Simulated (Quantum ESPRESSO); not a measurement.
## Mn2As: cost and accuracy of the k mesh

Wanted: the cheapest choice of the k mesh that holds the magnetic results of Mn2As.

Calculated with Quantum ESPRESSO 7.5; LDA; plane waves with GBRV 1.5 LDA potentials, no spin-orbit coupling (settings of the first rung).

This is a report of a sequence of runs, with most program output left out.

### Step 1. The starting structure

It takes space group P4/nmm (No. 129, tetragonal). Conventional cell: a = 3.769 Å, b = 3.769 Å, c = 6.278 Å, α = 90.00°, β = 90.00°, γ = 90.00°. Nearest to Mn lie 4 As at 2.51 Å and 8 Mn at 2.67 to 2.80 Å. Nearest to Mn lie 5 As at 2.54 to 2.70 Å and 4 Mn at 2.80 Å. Nearest to As lie 9 Mn at 2.51 to 2.70 Å. Farther neighbours are not listed.

The cell comes from the Crystallography Open Database.

### Step 2. Rung 1, start ferro ++++

Input file pw.in:

```
&CONTROL
  calculation = 'scf'
  prefix = 'pwscf'
  outdir = './tmp'
  pseudo_dir = './pseudo'
  disk_io = 'nowf'
  tprnfor = .true.
  tstress = .true.
/
&SYSTEM
  ibrav = 0
  nat = 6
  ntyp = 2
  ecutwfc = 40
  ecutrho = 280
  nbnd = 53
  occupations = 'smearing'
  smearing = 'fd'
  degauss = 0.00999582
  nspin = 2
  starting_magnetization(1) = 0.2333
  starting_magnetization(2) = 0
/
&ELECTRONS
  conv_thr = 1.2d-08
  electron_maxstep = 150
  mixing_beta = 0.3
/
ATOMIC_SPECIES
Mn     54.9380 mn_lda_v1.5.uspp.F.UPF
As     74.9216 as_lda_v1.uspp.F.UPF
CELL_PARAMETERS bohr
   7.1223777637    0.0000000000    0.0000000000
   0.0000000000    7.1223777637    0.0000000000
   0.0000000000    0.0000000000   11.8637006104
ATOMIC_POSITIONS crystal
Mn      0.0000000000    0.0000000000    0.0000000000
Mn      0.5000000000    0.5000000000    0.0000000000
Mn      0.5000000000    0.0000000000    0.6700000000
Mn      0.0000000000    0.5000000000    0.3300000000
As      0.5000000000    0.0000000000    0.2650000000
As      0.0000000000    0.5000000000    0.7350000000
K_POINTS automatic
2 2 2 0 0 0
```

The run is started by

```
$ OMP_NUM_THREADS=1 mpirun -n 4 pw.x -in pw.in > pw.out
```

It took 14 s on 4 MPI ranks of Arm Neoverse V2, shared host; peak memory 0.38 GiB.

Spin moment in the atom's sphere by atom:

```tsv
atom	spin moment in the atom's sphere (μB)
Mn1	2.05
Mn2	2.05
Mn3	3.11
Mn4	3.11
As5	-0.11
As6	-0.11
```

Numbers from this step:

```yaml
magnetization: 10.51 μB
final_state: ferromagnetic
```

### Step 3. Rung 1, start antiferro ++--

Input file pw.in:

```
&CONTROL
  calculation = 'scf'
  prefix = 'pwscf'
  outdir = './tmp'
  pseudo_dir = './pseudo'
  disk_io = 'nowf'
  tprnfor = .true.
  tstress = .true.
/
&SYSTEM
  ibrav = 0
  nat = 6
  ntyp = 3
  ecutwfc = 40
  ecutrho = 280
  nbnd = 46
  occupations = 'smearing'
  smearing = 'fd'
  degauss = 0.00999582
  nspin = 2
  starting_magnetization(1) = 0.2333
  starting_magnetization(2) = -0.2333
  starting_magnetization(3) = 0
/
&ELECTRONS
  conv_thr = 1.2d-08
  electron_maxstep = 150
  mixing_beta = 0.3
/
ATOMIC_SPECIES
Mn1    54.9380 mn_lda_v1.5.uspp.F.UPF
Mn2    54.9380 mn_lda_v1.5.uspp.F.UPF
As     74.9216 as_lda_v1.uspp.F.UPF
CELL_PARAMETERS bohr
   7.1223777637    0.0000000000    0.0000000000
   0.0000000000    7.1223777637    0.0000000000
   0.0000000000    0.0000000000   11.8637006104
ATOMIC_POSITIONS crystal
Mn1     0.0000000000    0.0000000000    0.0000000000
Mn1     0.5000000000    0.5000000000    0.0000000000
Mn2     0.5000000000    0.0000000000    0.6700000000
Mn2     0.0000000000    0.5000000000    0.3300000000
As      0.5000000000    0.0000000000    0.2650000000
As      0.0000000000    0.5000000000    0.7350000000
K_POINTS automatic
2 2 2 0 0 0
```

It took 16 s on 4 MPI ranks; peak memory 0.38 GiB.

Spin moment in the atom's sphere by atom:

```tsv
atom	spin moment in the atom's sphere (μB)
Mn1	1.97
Mn2	1.97
Mn3	-3.16
Mn4	-3.16
As5	0.00
As6	0.00
```

Read from the output:

```yaml
magnetization: -2.495 μB
final_state: ferrimagnetic
```

### Step 4. Rung 2, start ferro ++++

Input file pw.in:

```
&CONTROL
  calculation = 'scf'
  prefix = 'pwscf'
  outdir = './tmp'
  pseudo_dir = './pseudo'
  disk_io = 'nowf'
  tprnfor = .true.
  tstress = .true.
/
&SYSTEM
  ibrav = 0
  nat = 6
  ntyp = 2
  ecutwfc = 40
  ecutrho = 280
  nbnd = 53
  occupations = 'smearing'
  smearing = 'fd'
  degauss = 0.00999582
  nspin = 2
  starting_magnetization(1) = 0.2333
  starting_magnetization(2) = 0
/
&ELECTRONS
  conv_thr = 1.2d-08
  electron_maxstep = 150
  mixing_beta = 0.3
/
ATOMIC_SPECIES
Mn     54.9380 mn_lda_v1.5.uspp.F.UPF
As     74.9216 as_lda_v1.uspp.F.UPF
CELL_PARAMETERS bohr
   7.1223777637    0.0000000000    0.0000000000
   0.0000000000    7.1223777637    0.0000000000
   0.0000000000    0.0000000000   11.8637006104
ATOMIC_POSITIONS crystal
Mn      0.0000000000    0.0000000000    0.0000000000
Mn      0.5000000000    0.5000000000    0.0000000000
Mn      0.5000000000    0.0000000000    0.6700000000
Mn      0.0000000000    0.5000000000    0.3300000000
As      0.5000000000    0.0000000000    0.2650000000
As      0.0000000000    0.5000000000    0.7350000000
K_POINTS automatic
4 4 2 0 0 0
```

The run is started by

```
$ OMP_NUM_THREADS=1 mpirun -n 4 pw.x -nk 4 -in pw.in > pw.out
```

The job ended after 22 s (4 MPI ranks; peak memory 0.49 GiB; 86 s of CPU time).

Read from the output:

```
magnetization  : 10.14 μB
final state    : ferromagnetic
largest moment : 3.068 μB
```

### Step 5. Rung 2, start antiferro ++--

Input file pw.in:

```
&CONTROL
  calculation = 'scf'
  prefix = 'pwscf'
  outdir = './tmp'
  pseudo_dir = './pseudo'
  disk_io = 'nowf'
  tprnfor = .true.
  tstress = .true.
/
&SYSTEM
  ibrav = 0
  nat = 6
  ntyp = 3
  ecutwfc = 40
  ecutrho = 280
  nbnd = 46
  occupations = 'smearing'
  smearing = 'fd'
  degauss = 0.00999582
  nspin = 2
  starting_magnetization(1) = 0.2333
  starting_magnetization(2) = -0.2333
  starting_magnetization(3) = 0
/
&ELECTRONS
  conv_thr = 1.2d-08
  electron_maxstep = 150
  mixing_beta = 0.3
/
ATOMIC_SPECIES
Mn1    54.9380 mn_lda_v1.5.uspp.F.UPF
Mn2    54.9380 mn_lda_v1.5.uspp.F.UPF
As     74.9216 as_lda_v1.uspp.F.UPF
CELL_PARAMETERS bohr
   7.1223777637    0.0000000000    0.0000000000
   0.0000000000    7.1223777637    0.0000000000
   0.0000000000    0.0000000000   11.8637006104
ATOMIC_POSITIONS crystal
Mn1     0.0000000000    0.0000000000    0.0000000000
Mn1     0.5000000000    0.5000000000    0.0000000000
Mn2     0.5000000000    0.0000000000    0.6700000000
Mn2     0.0000000000    0.5000000000    0.3300000000
As      0.5000000000    0.0000000000    0.2650000000
As      0.0000000000    0.5000000000    0.7350000000
K_POINTS automatic
4 4 2 0 0 0
```

Elapsed: 22 s, on 4 MPI ranks; peak memory 0.5 GiB.

Numbers from this step:

```
magnetization  : -2.857 μB
final state    : ferrimagnetic
largest moment : 3.275 μB
```

### Step 6. Rung 3, start ferro ++++

Input file pw.in:

```
&CONTROL
  calculation = 'scf'
  prefix = 'pwscf'
  outdir = './tmp'
  pseudo_dir = './pseudo'
  disk_io = 'nowf'
  tprnfor = .true.
  tstress = .true.
/
&SYSTEM
  ibrav = 0
  nat = 6
  ntyp = 2
  ecutwfc = 40
  ecutrho = 280
  nbnd = 53
  occupations = 'smearing'
  smearing = 'fd'
  degauss = 0.00999582
  nspin = 2
  starting_magnetization(1) = 0.2333
  starting_magnetization(2) = 0
/
&ELECTRONS
  conv_thr = 1.2d-08
  electron_maxstep = 150
  mixing_beta = 0.3
/
ATOMIC_SPECIES
Mn     54.9380 mn_lda_v1.5.uspp.F.UPF
As     74.9216 as_lda_v1.uspp.F.UPF
CELL_PARAMETERS bohr
   7.1223777637    0.0000000000    0.0000000000
   0.0000000000    7.1223777637    0.0000000000
   0.0000000000    0.0000000000   11.8637006104
ATOMIC_POSITIONS crystal
Mn      0.0000000000    0.0000000000    0.0000000000
Mn      0.5000000000    0.5000000000    0.0000000000
Mn      0.5000000000    0.0000000000    0.6700000000
Mn      0.0000000000    0.5000000000    0.3300000000
As      0.5000000000    0.0000000000    0.2650000000
As      0.0000000000    0.5000000000    0.7350000000
K_POINTS automatic
6 6 6 0 0 0
```

Elapsed: 62 s, on 4 MPI ranks; peak memory 0.63 GiB.

Numbers from this step:

| Quantity | Value |
| --- | --- |
| magnetization | 10.29 μB |
| final state | ferromagnetic |
| largest moment | 3.119 μB |

### Step 7. Rung 3, start antiferro ++--

Input file pw.in:

```
&CONTROL
  calculation = 'scf'
  prefix = 'pwscf'
  outdir = './tmp'
  pseudo_dir = './pseudo'
  disk_io = 'nowf'
  tprnfor = .true.
  tstress = .true.
/
&SYSTEM
  ibrav = 0
  nat = 6
  ntyp = 3
  ecutwfc = 40
  ecutrho = 280
  nbnd = 46
  occupations = 'smearing'
  smearing = 'fd'
  degauss = 0.00999582
  nspin = 2
  starting_magnetization(1) = 0.2333
  starting_magnetization(2) = -0.2333
  starting_magnetization(3) = 0
/
&ELECTRONS
  conv_thr = 1.2d-08
  electron_maxstep = 150
  mixing_beta = 0.3
/
ATOMIC_SPECIES
Mn1    54.9380 mn_lda_v1.5.uspp.F.UPF
Mn2    54.9380 mn_lda_v1.5.uspp.F.UPF
As     74.9216 as_lda_v1.uspp.F.UPF
CELL_PARAMETERS bohr
   7.1223777637    0.0000000000    0.0000000000
   0.0000000000    7.1223777637    0.0000000000
   0.0000000000    0.0000000000   11.8637006104
ATOMIC_POSITIONS crystal
Mn1     0.0000000000    0.0000000000    0.0000000000
Mn1     0.5000000000    0.5000000000    0.0000000000
Mn2     0.5000000000    0.0000000000    0.6700000000
Mn2     0.0000000000    0.5000000000    0.3300000000
As      0.5000000000    0.0000000000    0.2650000000
As      0.0000000000    0.5000000000    0.7350000000
K_POINTS automatic
6 6 6 0 0 0
```

Run time: 61 s. Hardware: 4 MPI ranks; peak memory 0.6 GiB.

Read from the output:

```yaml
magnetization: -2.764 μB
final_state: ferrimagnetic
largest_moment: 3.257 μB
```

### Step 8. Rung 4, start ferro ++++

Input file pw.in:

```
&CONTROL
  calculation = 'scf'
  prefix = 'pwscf'
  outdir = './tmp'
  pseudo_dir = './pseudo'
  disk_io = 'nowf'
  tprnfor = .true.
  tstress = .true.
/
&SYSTEM
  ibrav = 0
  nat = 6
  ntyp = 2
  ecutwfc = 40
  ecutrho = 280
  nbnd = 53
  occupations = 'smearing'
  smearing = 'fd'
  degauss = 0.00999582
  nspin = 2
  starting_magnetization(1) = 0.2333
  starting_magnetization(2) = 0
/
&ELECTRONS
  conv_thr = 1.2d-08
  electron_maxstep = 150
  mixing_beta = 0.3
/
ATOMIC_SPECIES
Mn     54.9380 mn_lda_v1.5.uspp.F.UPF
As     74.9216 as_lda_v1.uspp.F.UPF
CELL_PARAMETERS bohr
   7.1223777637    0.0000000000    0.0000000000
   0.0000000000    7.1223777637    0.0000000000
   0.0000000000    0.0000000000   11.8637006104
ATOMIC_POSITIONS crystal
Mn      0.0000000000    0.0000000000    0.0000000000
Mn      0.5000000000    0.5000000000    0.0000000000
Mn      0.5000000000    0.0000000000    0.6700000000
Mn      0.0000000000    0.5000000000    0.3300000000
As      0.5000000000    0.0000000000    0.2650000000
As      0.0000000000    0.5000000000    0.7350000000
K_POINTS automatic
8 8 4 0 0 0
```

Wall time 67 s (4 MPI ranks); peak memory 0.65 GiB; 4.5 min of CPU time.

This step gave:

```yaml
magnetization: 10.26 μB
final_state: ferromagnetic
largest_moment: 3.112 μB
```

### Step 9. Rung 4, start antiferro ++--

Input file pw.in:

```
&CONTROL
  calculation = 'scf'
  prefix = 'pwscf'
  outdir = './tmp'
  pseudo_dir = './pseudo'
  disk_io = 'nowf'
  tprnfor = .true.
  tstress = .true.
/
&SYSTEM
  ibrav = 0
  nat = 6
  ntyp = 3
  ecutwfc = 40
  ecutrho = 280
  nbnd = 46
  occupations = 'smearing'
  smearing = 'fd'
  degauss = 0.00999582
  nspin = 2
  starting_magnetization(1) = 0.2333
  starting_magnetization(2) = -0.2333
  starting_magnetization(3) = 0
/
&ELECTRONS
  conv_thr = 1.2d-08
  electron_maxstep = 150
  mixing_beta = 0.3
/
ATOMIC_SPECIES
Mn1    54.9380 mn_lda_v1.5.uspp.F.UPF
Mn2    54.9380 mn_lda_v1.5.uspp.F.UPF
As     74.9216 as_lda_v1.uspp.F.UPF
CELL_PARAMETERS bohr
   7.1223777637    0.0000000000    0.0000000000
   0.0000000000    7.1223777637    0.0000000000
   0.0000000000    0.0000000000   11.8637006104
ATOMIC_POSITIONS crystal
Mn1     0.0000000000    0.0000000000    0.0000000000
Mn1     0.5000000000    0.5000000000    0.0000000000
Mn2     0.5000000000    0.0000000000    0.6700000000
Mn2     0.0000000000    0.5000000000    0.3300000000
As      0.5000000000    0.0000000000    0.2650000000
As      0.0000000000    0.5000000000    0.7350000000
K_POINTS automatic
8 8 4 0 0 0
```

The job ended after 69 s (4 MPI ranks; peak memory 0.64 GiB; 4.6 min of CPU time).

This step gave:

```
magnetization  : -2.782 μB
final state    : ferrimagnetic
largest moment : 3.260 μB
```

### Step 10. Rung 5, start ferro ++++

Input file pw.in:

```
&CONTROL
  calculation = 'scf'
  prefix = 'pwscf'
  outdir = './tmp'
  pseudo_dir = './pseudo'
  disk_io = 'nowf'
  tprnfor = .true.
  tstress = .true.
/
&SYSTEM
  ibrav = 0
  nat = 6
  ntyp = 2
  ecutwfc = 40
  ecutrho = 280
  nbnd = 53
  occupations = 'smearing'
  smearing = 'fd'
  degauss = 0.00999582
  nspin = 2
  starting_magnetization(1) = 0.2333
  starting_magnetization(2) = 0
/
&ELECTRONS
  conv_thr = 1.2d-08
  electron_maxstep = 150
  mixing_beta = 0.3
/
ATOMIC_SPECIES
Mn     54.9380 mn_lda_v1.5.uspp.F.UPF
As     74.9216 as_lda_v1.uspp.F.UPF
CELL_PARAMETERS bohr
   7.1223777637    0.0000000000    0.0000000000
   0.0000000000    7.1223777637    0.0000000000
   0.0000000000    0.0000000000   11.8637006104
ATOMIC_POSITIONS crystal
Mn      0.0000000000    0.0000000000    0.0000000000
Mn      0.5000000000    0.5000000000    0.0000000000
Mn      0.5000000000    0.0000000000    0.6700000000
Mn      0.0000000000    0.5000000000    0.3300000000
As      0.5000000000    0.0000000000    0.2650000000
As      0.0000000000    0.5000000000    0.7350000000
K_POINTS automatic
10 10 6 0 0 0
```

Elapsed: 2 min, on 4 MPI ranks; peak memory 0.81 GiB.

Numbers from this step:

```
magnetization  : 10.27 μB
final state    : ferromagnetic
largest moment : 3.114 μB
```

### Step 11. Rung 5, start antiferro ++--

Input file pw.in:

```
&CONTROL
  calculation = 'scf'
  prefix = 'pwscf'
  outdir = './tmp'
  pseudo_dir = './pseudo'
  disk_io = 'nowf'
  tprnfor = .true.
  tstress = .true.
/
&SYSTEM
  ibrav = 0
  nat = 6
  ntyp = 3
  ecutwfc = 40
  ecutrho = 280
  nbnd = 46
  occupations = 'smearing'
  smearing = 'fd'
  degauss = 0.00999582
  nspin = 2
  starting_magnetization(1) = 0.2333
  starting_magnetization(2) = -0.2333
  starting_magnetization(3) = 0
/
&ELECTRONS
  conv_thr = 1.2d-08
  electron_maxstep = 150
  mixing_beta = 0.3
/
ATOMIC_SPECIES
Mn1    54.9380 mn_lda_v1.5.uspp.F.UPF
Mn2    54.9380 mn_lda_v1.5.uspp.F.UPF
As     74.9216 as_lda_v1.uspp.F.UPF
CELL_PARAMETERS bohr
   7.1223777637    0.0000000000    0.0000000000
   0.0000000000    7.1223777637    0.0000000000
   0.0000000000    0.0000000000   11.8637006104
ATOMIC_POSITIONS crystal
Mn1     0.0000000000    0.0000000000    0.0000000000
Mn1     0.5000000000    0.5000000000    0.0000000000
Mn2     0.5000000000    0.0000000000    0.6700000000
Mn2     0.0000000000    0.5000000000    0.3300000000
As      0.5000000000    0.0000000000    0.2650000000
As      0.0000000000    0.5000000000    0.7350000000
K_POINTS automatic
10 10 6 0 0 0
```

Run time: 2 min. Hardware: 4 MPI ranks; peak memory 0.76 GiB; 8.1 min of CPU time.

Read from the output:

```yaml
magnetization: -2.775 μB
final_state: ferrimagnetic
largest_moment: 3.258 μB
```

### Step 12. An input with a fault

As a test, an input with a fault in it is run.

Input file pw.in:

```
&CONTROL
  calculation = 'scf'
  prefix = 'pwscf'
  outdir = './tmp'
  pseudo_dir = './pseudo'
  disk_io = 'nowf'
  tprnfor = .true.
  tstress = .true.
/
&SYSTEM
  ibrav = 0
  nat = 6
  ntyp = 2
  input_dft = 'pbe96x'
  ecutwfc = 40
  ecutrho = 280
  nbnd = 53
  occupations = 'smearing'
  smearing = 'fd'
  degauss = 0.00999582
  nspin = 2
  starting_magnetization(1) = 0.2333
  starting_magnetization(2) = 0
/
&ELECTRONS
  conv_thr = 1.2d-08
  electron_maxstep = 60
  mixing_beta = 0.3
/
ATOMIC_SPECIES
Mn     54.9380 mn_lda_v1.5.uspp.F.UPF
As     74.9216 as_lda_v1.uspp.F.UPF
CELL_PARAMETERS angstrom
   3.7690000000    0.0000000000    0.0000000000
   0.0000000000    3.7690000000    0.0000000000
   0.0000000000    0.0000000000    6.2780000000
ATOMIC_POSITIONS crystal
Mn      0.0000000000    0.0000000000    0.0000000000
Mn      0.5000000000    0.5000000000    0.0000000000
Mn      0.5000000000    0.0000000000    0.6700000000
Mn      0.0000000000    0.5000000000    0.3300000000
As      0.5000000000    0.0000000000    0.2650000000
As      0.0000000000    0.5000000000    0.7350000000
K_POINTS automatic
10 10 6 0 0 0
```

Run time: 2.5 min. Hardware: 4 MPI ranks; peak memory 0.81 GiB; 10 min of CPU time.

The run converged, but its input is faulty, so its numbers are not to be trusted.

The fault in the input: a mistyped functional, which the program reads as gradient terms without local exchange and correlation.

Side by side:

```tsv
quantity	this run	same start on sound input	difference
largest moment (μB)	0	3.1135	-3.11
magnetization (μB)	0	10.269	-10.3
absolute magnetization (μB)	0	10.789	-10.8
```

One result that differs is the largest moment, 0 μB against 3.11 μB.

### Step 13. The rungs together

Ferrimagnetic means that a moment over 0.15 μB on a transition or rare-earth metal, induced ones included, opposes the net moment. Ladder, by row:

```tsv
rung	mesh	state from the first start	state from the second start	second less first (meV a seeded atom)	moment, first (μB)	moment, second (μB)	CPU time (s)
1	2x2x2	ferromagnetic	ferrimagnetic	-48.3	3.113	3.161	117.3
2	4x4x2	ferromagnetic	ferrimagnetic	-67.26	3.068	3.275	174.2
3	6x6x6	ferromagnetic	ferrimagnetic	-73.94	3.119	3.257	491.2
4	8x8x4	ferromagnetic	ferrimagnetic	-73.83	3.112	3.26	544.7
5	10x10x6	ferromagnetic	ferrimagnetic	-73.9	3.114	3.258	964.7
```

### Step 14. What came out

```yaml
range_of_the_largest_moment_first_start: 3.07 to 3.12 μB; second start 3.16 to 3.27 μB
range_of_cpu_time: 2 min to 16 min
range_of_the_energy_difference: -73.9 to -48.3 meV a seeded atom
first_rung_that_agrees_with_the_last_margins_below: 3
```

**Reading.** From rung 3 on the states are those of the last rung, the moments stay within 0.05 μB of it and the difference within 3.7 meV; rung 3 took 51 % of its CPU time. Energies are free energies at an electronic temperature of 1580 K, which lowers moments and differences where the moments are itinerant.

[Logs and program files are shortened in this print: banners, set-up blocks, solver, clock and traceback lines can be left out without a mark of their own.]

[Logs are printed without paths, hosts, clocks, repeated set-up lines and the standing remarks that a program may print on its own settings, such as how far it seeks lower states.]

[Hosts, paths, dates, database ids (printed as entryN), source tags and the programs' standing remarks are cut or masked in the printed files.]

[Where a cell is said to come from a database of computed structures, the database is the Materials Project.]
